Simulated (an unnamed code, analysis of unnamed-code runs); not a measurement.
# V_O (F centre) in Li2O (Fm-3m): charge-transition levels and formation energies

Aim: at which Fermi levels does V_O (F centre) in Li2O (Fm-3m) change its charge? The model is a cell of 72 host atoms with 1 O taken out.

Method: place-levels on LDA runs: charge-transition levels and formation energies with image-charge correction and potential alignment at the atomic sites, in the unnamed code.

### Step 1. The starting structure

The cell holds 71 atoms: 48 Li and 23 O. Cell: a = 10.049 Å, b = 6.355 Å, c = 8.988 Å, α = 90.0°, β = 90.0°, γ = 108.4°. It derives from Li2O (space group Fm-3m). Nearest the centre at fractional (0.500, 0.500, 0.250): Li7 at 1.95 Å, Li8 at 1.95 Å, Li19 at 1.95 Å, Li20 at 1.95 Å, Li5 at 1.95 Å, Li17 at 1.95 Å, Li22 at 1.95 Å, Li10 at 1.95 Å.

As a file:

```xyz
71
Lattice="8.9878 4.4939 0.0000 -4.4939 4.4939 0.0000 0.0000 0.0000 8.9878" Properties=species:S:1:pos:R:3 pbc="T T T"
Li   -1.1235    1.1235    1.1235
Li   -3.3704    3.3704    1.1235
Li    1.1235    1.1235    3.3704
Li   -1.1235    3.3704    3.3704
Li    1.1235    3.3704    1.1235
Li   -1.1235    5.6174    1.1235
Li    3.3704    3.3704    3.3704
Li    1.1235    5.6174    3.3704
Li    5.6174    3.3704    1.1235
Li    3.3704    5.6174    1.1235
Li    5.6174    5.6174    3.3704
Li    3.3704    7.8643    3.3704
Li   -1.1235    1.1235    3.3704
Li   -3.3704    3.3704    3.3704
Li    1.1235    1.1235    1.1235
Li   -1.1235    3.3704    1.1235
Li    1.1235    3.3704    3.3704
Li   -1.1235    5.6174    3.3704
Li    3.3704    3.3704    1.1235
Li    1.1235    5.6174    1.1235
Li    5.6174    3.3704    3.3704
Li    3.3704    5.6174    3.3704
Li    5.6174    5.6174    1.1235
Li    3.3704    7.8643    1.1235
O     0.0000    0.0000    0.0000
O    -2.2470    2.2470    0.0000
O     0.0000    2.2470    2.2470
O    -2.2470    4.4939    2.2470
O     2.2470    2.2470    0.0000
O     0.0000    4.4939    0.0000
O     4.4939    2.2470    2.2470
O     4.4939    4.4939    0.0000
O     2.2470    6.7409    0.0000
O     6.7409    4.4939    2.2470
O     4.4939    6.7409    2.2470
Li   -1.1235    1.1235    5.6174
Li   -3.3704    3.3704    5.6174
Li    1.1235    1.1235    7.8643
Li   -1.1235    3.3704    7.8643
Li    1.1235    3.3704    5.6174
Li   -1.1235    5.6174    5.6174
Li    3.3704    3.3704    7.8643
Li    1.1235    5.6174    7.8643
Li    5.6174    3.3704    5.6174
Li    3.3704    5.6174    5.6174
Li    5.6174    5.6174    7.8643
Li    3.3704    7.8643    7.8643
Li   -1.1235    1.1235    7.8643
Li   -3.3704    3.3704    7.8643
Li    1.1235    1.1235    5.6174
Li   -1.1235    3.3704    5.6174
Li    1.1235    3.3704    7.8643
Li   -1.1235    5.6174    7.8643
Li    3.3704    3.3704    5.6174
Li    1.1235    5.6174    5.6174
Li    5.6174    3.3704    7.8643
Li    3.3704    5.6174    7.8643
Li    5.6174    5.6174    5.6174
Li    3.3704    7.8643    5.6174
O     0.0000    0.0000    4.4939
O    -2.2470    2.2470    4.4939
O     0.0000    2.2470    6.7409
O    -2.2470    4.4939    6.7409
O     2.2470    2.2470    4.4939
O     0.0000    4.4939    4.4939
O     4.4939    2.2470    6.7409
O     2.2470    4.4939    6.7409
O     4.4939    4.4939    4.4939
O     2.2470    6.7409    4.4939
O     6.7409    4.4939    6.7409
O     4.4939    6.7409    6.7409
```

The host's dielectric constants go in as inputs: 2.93 for the electrons alone, 6.74 with the ions, computed on the host (DFPT, PBEsol, on the LDA cell), and a cell off the functional's own equilibrium shifts the ionic part.

The cell's shortest repeat is 6.4 Å.

### Step 2. Charge states

A transition level is the Fermi level at which two charge states cost the same, so each charge needs its own total energy, at its own relaxed structure.

Random displacements of about 0.05 Å break the site symmetry at the start, so that the relaxation can reach a distorted minimum if there is one. Forces are taken at the zone centre alone. The cell holds 1 electron fewer than the neutral one, with a uniform background that keeps it neutral on the whole. The electron count is odd, so at least one spin is unpaired; this run locks the moment at 1 μB.

One of the inputs; charge, spin and start change from state to state.

The input, qp1_M1.relax_smeared/input.yaml:

```yaml
crystal:
  lattice:
    - [8.98781575, 4.49390788, 0.0]
    - [-4.49390788, 4.49390788, 0.0]
    - [0.0, 0.0, 4.49390788]
  atoms:
    - { symbol: Li, position: [0.0, 0.25, 0.25] }
    - { symbol: Li, position: [0.0, 0.75, 0.25] }
    - { symbol: Li, position: [0.16666667, 0.08333333, 0.75] }
    - { symbol: Li, position: [0.16666667, 0.58333333, 0.75] }
    - { symbol: Li, position: [0.33333333, 0.41666667, 0.25] }
    - { symbol: Li, position: [0.33333333, 0.91666667, 0.25] }
    - { symbol: Li, position: [0.5, 0.25, 0.75] }
    - { symbol: Li, position: [0.5, 0.75, 0.75] }
    - { symbol: Li, position: [0.66666667, 0.08333333, 0.25] }
    - { symbol: Li, position: [0.66666667, 0.58333333, 0.25] }
    - { symbol: Li, position: [0.83333333, 0.41666667, 0.75] }
    - { symbol: Li, position: [0.83333333, 0.91666667, 0.75] }
    - { symbol: Li, position: [0.0, 0.25, 0.75] }
    - { symbol: Li, position: [0.0, 0.75, 0.75] }
    - { symbol: Li, position: [0.16666667, 0.08333333, 0.25] }
    - { symbol: Li, position: [0.16666667, 0.58333333, 0.25] }
    - { symbol: Li, position: [0.33333333, 0.41666667, 0.75] }
    - { symbol: Li, position: [0.33333333, 0.91666667, 0.75] }
    - { symbol: Li, position: [0.5, 0.25, 0.25] }
    - { symbol: Li, position: [0.5, 0.75, 0.25] }
    - { symbol: Li, position: [0.66666667, 0.08333333, 0.75] }
    - { symbol: Li, position: [0.66666667, 0.58333333, 0.75] }
    - { symbol: Li, position: [0.83333333, 0.41666667, 0.25] }
    - { symbol: Li, position: [0.83333333, 0.91666667, 0.25] }
    - { symbol: O, position: [0.0, 0.0, 0.0] }
    - { symbol: O, position: [0.0, 0.5, 0.0] }
    - { symbol: O, position: [0.16666667, 0.33333333, 0.5] }
    - { symbol: O, position: [0.16666667, 0.83333333, 0.5] }
    - { symbol: O, position: [0.33333333, 0.16666667, 0.0] }
    - { symbol: O, position: [0.33333333, 0.66666667, 0.0] }
    - { symbol: O, position: [0.5, 0.0, 0.5] }
    - { symbol: O, position: [0.5, 0.5, 0.5] }
    - { symbol: O, position: [0.66666667, 0.33333333, 0.0] }
    - { symbol: O, position: [0.66666667, 0.83333333, 0.0] }
    - { symbol: O, position: [0.83333333, 0.16666667, 0.5] }
    - { symbol: O, position: [0.83333333, 0.66666667, 0.5] }
  supercell: [1, 1, 2]
  defects: [{ vacancy: 31 }]
total_charge: 1
basis:
  ecutwfc: 420
  xc_grid: 2
hamiltonian:
  xc: lda
kpoints:
  mp_grid: { grid: [1, 1, 1] }
magnetization:
  spin_polarized: true
  initial_magnetization: 1
  spin_locking: { lock_magnetization: hard }
scf:
  occupations: { method: fermi_dirac, width: 0.01 }
  max_iter: 80
output:
  forces: true
  charged_corrections: { epsilon: 2.93, static_epsilon: 6.74 }
relax:
  f_tol: 0.01
  max_steps: 80
  random_displacement: { amplitude: 0.05, seed: 7 }
checkpoint:
  write: "../qp1_M1.relax_smeared.run"
  compress: false
  write_wavefunctions: true
  write_every: 100000
```

Run with:

```bash
> dft run input.yaml --threads 4 --pin off --max-ram 7536MiB --backend cpu --events-out ev --progress --plain --runs-dir out
```

The run of this state that the levels use, under LDA:

The input, qp1_M1.point/input.yaml:

```yaml
crystal:
  checkpoint: "../qp1_M1.relax_smeared.run"
  host: checkpoint
total_charge: 1
basis:
  ecutwfc: 420
  xc_grid: 2
hamiltonian:
  xc: lda
kpoints:
  mp_grid: { grid: [1, 1, 1] }
magnetization:
  spin_polarized: true
  initial_magnetization: 1
  spin_locking: { lock_magnetization: hard }
scf:
  occupations: { method: fermi_dirac, width: 0.01 }
  max_iter: 80
output:
  forces: true
  eigenvalues: true
  charged_corrections:
    epsilon: 2.93
    static_epsilon: 6.74
    defect_position: [0.5, 0.5, 0.25]
  eigenstates: { localisation: true }
  populations: true
  efg: {}
  band_densities: [{ bands: [v1, v1] }, { bands: [c1, c1] }]
  write_density: true
  write_potential: true
  volumetric_format: npy
  elf: true
checkpoint:
  write: "../qp1_M1.point.run"
  compress: false
  write_wavefunctions: false
  write_every: 100000
```

Relaxations under LDA at the zone centre alone; times on 4 threads of Intel Xeon Platinum 8488C (Sapphire Rapids), shared host:

| charge | moment (μB) | occupations | outcome | steps | largest displacement against the far atoms (Å) | time |
| --- | --- | --- | --- | --- | --- | --- |
| +1 | 1 | fermi-dirac | converged | 5 | 0.18 | 17 s |
| 0 | 0 | fermi-dirac | converged | 6 | 0.11 | 9.9 s |

Single points under LDA at the zone centre alone; times on 4 threads of Intel Xeon Platinum 8488C (Sapphire Rapids), shared host:

| charge | moment (μB) | occupations | outcome | time |
| --- | --- | --- | --- | --- |
| +1 | 1 | fermi-dirac | converged | 13 s |
| 0 | 0 | fermi-dirac | converged | 3.2 s |

Distances (Å) from the ideal centre to the nearest atoms after relaxation with LDA:

| charge | moment (μB) | 1. | 2. | 3. | 4. | 5. | 6. |
| --- | --- | --- | --- | --- | --- | --- | --- |
| 0 | 0 | Li 2.03 | Li 2.04 | Li 2.04 | Li 2.04 | Li 2.05 | Li 2.05 |
| +1 | 1 | Li 2.12 | Li 2.12 | Li 2.13 | Li 2.13 | Li 2.13 | Li 2.13 |

### Step 3. Levels against the band edges, LDA

A charged cell interacts with its images and the background, and its potential has another zero than the host's. place-levels removes the first by a point-charge model, screened by the static dielectric constant since the ions have relaxed around the charge, and the second by comparing potentials at atoms far from the defect.

The host is a run of the defect-free crystal in the same cutoffs, grids and k-points, so that basis and sampling errors cancel in part in the differences. Its band edges come from a run of the primitive cell that searches the zone for them. The host is run in a cell of 36 atoms on a matching mesh. Chemical potentials are energies per atom of O (O2 molecule), run with the same functional and cutoff.

The input, levels.point.yaml:

```yaml
host:
  run: host.point.run
  levels_from: { run: edges.point.run }
states: [qp1_M1.point.run, q0.point.run]
geometry_from:
  qp1_M1.point.run: qp1_M1.relax_smeared.run
  q0.point.run: q0.relax_smeared.run
  host.point.run: host.relax.run
chemical_potentials:
  O:
    energy: -552.351713
    dataset: "<sha256 of the dataset>"
epsilon: 2.93
static_epsilon: 6.74
vertical:
  - { from: qp1_M1.point.run, to: qp1_M1.point_neutral.run }
```

Run with:

```bash
> dft place-levels levels.point.yaml -- --threads 4 --pin off --max-ram 7536MiB
```

Log:

```text
[... repeated set-up lines and file paths are left out, and long positions are rounded to six places ...]
(+1/0) 2.321 eV above the valence edge, 2.621 eV under the conduction edge
formation energy of charge +1: +4.453 eV with the Fermi level at the valence edge
formation energy of charge 0: +6.774 eV with the Fermi level at the valence edge
vertical +1 to 0: no energy, since no alignment is typed
  the change from vertical[0].from (qp1_M1.point.run) to vertical[0].to (qp1_M1.point_neutral.run): by its potential at epsilon 2.93 it stands at 0.500 0.499 0.250, with an rms radius of about 2.0 Å (1.3 1.0 1.2 Å across the planes of the cell's vectors); [...]
  edges by lda of host.levels_from (edges.point.run), its mesh sampled to repeats of 34.95 Å (the valence edge -0.054 eV and the conduction edge -0.007 eV from those of the host's own run), gap 4.942 eV; the host is sampled to repeats of 6.36 Å
  the defect's cells are sampled to repeats of 6.36 Å, like sampling
  charge +1: -22530.6460 eV with its correction of +0.183 eV, at epsilon 6.74, aligned at sites: -0.1694 eV, mean over 63 atomic sites at or beyond 3.18 Å from the defect at [0.5000, 0.5000, 0.2500], with -0.003343 for the charge's moments and without [...]
  charge 0: +0.000 eV for its dipole among its images, +0.000 omitted
  of states[0] (qp1_M1.point.run): its only k-point is the zone centre, where a defect's energies can be off by tenths of an eV or more: see "From the zone centre to a mesh" in the quickstart
  of states[1] (q0.point.run): its only k-point is the zone centre, where a defect's energies can be off by tenths of an eV or more: see "From the zone centre to a mesh" in the quickstart; [...]
  of vertical[0].from (qp1_M1.point.run): its only k-point is the zone centre, where a defect's energies can be off by tenths of an eV or more: see "From the zone centre to a mesh" in the quickstart
  of vertical[0].to (qp1_M1.point_neutral.run): its only k-point is the zone centre, where a defect's energies can be off by tenths of an eV or more: see "From the zone centre to a mesh" in the quickstart
```

Elapsed: 0.23 s, on 4 threads of Intel Xeon Platinum 8488C (Sapphire Rapids), shared host.

Levels between the charges placed, in eV above the valence top:

|  | gap (eV) | (+1/0) |
| --- | --- | --- |
| LDA | 4.94 | 2.32 |

Corrections by state:

| charge | moment (μB) | image terms and alignment (eV) | band filling (eV) | ε used | over the lowest of its charge, as the program ranks them, band filling apart (eV) |
| --- | --- | --- | --- | --- | --- |
| +1 | 1.0 | 0.183 | - | 6.74 | 0.000 |
| 0 | 0.0 | 0.000 | - | - | 0.000 |

The charged structures listed were also run neutral, and place-levels reads from each pair, by the potential or the spins, how wide the charge is by which they differ; that can be the carrier of either run.

| charge | rms radius (Å) | spread where it is widest against the cell (Å) | wide from (Å) | reading |
| --- | --- | --- | --- | --- |
| +1 | 2.0 | 1.03 | 1.04 | narrow |

The neutral runs of these pairs need not share the spin of the lowest neutral state, and very wide values only mean spread over the cell.

From the program's caveats on the states, each cut to its opening words:

- charge +1 (1 μB), 0: its only k-point is the zone centre, where a defect's energies can be off by tenths of an eV or more
- charge 0: its alignment with the host at atomic sites is doubtful: the mean over the far sites moves by -0.0826 eV from their farther parts to their nearer, more than [...]

The host's formation energy from the elements is -2.097 eV per atom; it sets how far the chemical potentials can move.

Limit set by the element alone; other compounds of these elements are not counted. Chemical potentials from the elements' reference states: Li 0.00 eV, O -6.29 eV. Formation energies (Li-rich), with the Fermi level at the valence top and at the conduction bottom (gap 4.94 eV):

| charge | at valence top (eV) | at conduction bottom (eV) | correction included (eV) |
| --- | --- | --- | --- |
| +1 | -1.84 | 3.10 | 0.18 |
| 0 | 0.48 | 0.48 | 0.00 |

```csv
Fermi level (eV),lowest formation energy (eV)
0.00,-1.84
0.45,-1.39
0.90,-0.94
1.35,-0.49
1.80,-0.04
2.24,0.41
2.70,0.48
3.15,0.48
3.60,0.48
4.04,0.48
4.49,0.48
4.94,0.48
```

Limit set by the element alone; other compounds of these elements are not counted. Chemical potentials from the elements' reference states: O 0.00 eV, Li -3.15 eV. Formation energies (O-rich), with the Fermi level at the valence top and at the conduction bottom (gap 4.94 eV):

| charge | at valence top (eV) | at conduction bottom (eV) | correction included (eV) |
| --- | --- | --- | --- |
| +1 | 4.45 | 9.40 | 0.18 |
| 0 | 6.77 | 6.77 | 0.00 |

(Fermi level (eV), lowest formation energy (eV)): (0.00, 4.45), (0.45, 4.90), (0.90, 5.35), (1.35, 5.80), (1.80, 6.25), (2.24, 6.70), (2.70, 6.77), (3.15, 6.77), (3.60, 6.77), (4.04, 6.77), (4.49, 6.77), (4.94, 6.77)

### Step 4. What came out

```yaml
gap_of_the_host: 4.94 eV (LDA)
level_plus_1_over_0: 2.32 eV above the valence top
lowest_of_the_charges_placed_just_above_the_valence_top_0p02_ev: +1
lowest_of_the_charges_placed_just_below_the_conduction_bottom_0p02_ev: 0
lowest_formation_energy_at_mid_gap_of_the_charges_run_li_rich: 0.48 eV
lowest_formation_energy_at_mid_gap_of_the_charges_run_o_rich: 6.77 eV
```

Of the charges placed (0 and +1), the lowest changes at 2.32 eV (+1/0) above the valence top, in a gap of 4.94 eV. Charges above +1 and below 0 were not placed, so these runs say nothing of levels that involve them. States placed: +1 at 1 μB; 0 at 0 μB. Other spin states or structures, where not listed, weren't placed. At these k-points the host's energy lies 0.025 eV an atom over its dense-mesh value, so formation energies, which change the electron count of bands, can be off by tenths of an eV. The program doubts the alignment of potentials for at least one state, a sign that the cell is small. What this leaves open: sampling at the zone centre alone can move energies of charged and open-shell states by tenths of an eV or more in cells of this size; the images are only 6.4 Å apart; LDA makes the gap too small and tends to spread out bound carriers; where a gas molecule sets a chemical potential or the host's formation energy, its binding is uncorrected.

[Logs are printed without paths, hosts, clocks, repeated set-up lines and the standing remarks that a program may print on its own settings, such as how far it seeks lower states.]

[Hosts, paths, dates, database ids (printed as entryN), source tags and the programs' standing remarks are cut or masked in the printed files.]

[Where a table of states has a column of steps, it counts the stored structures, which are thinned; the runs took as many ionic steps or more.]

[A defect's name tells the site on which it was built; relaxed atoms can leave that site.]

[For some hosts the program warned that the k-mesh of the response run may be too coarse for force constants and the static dielectric constant; such warnings are not shown here.]
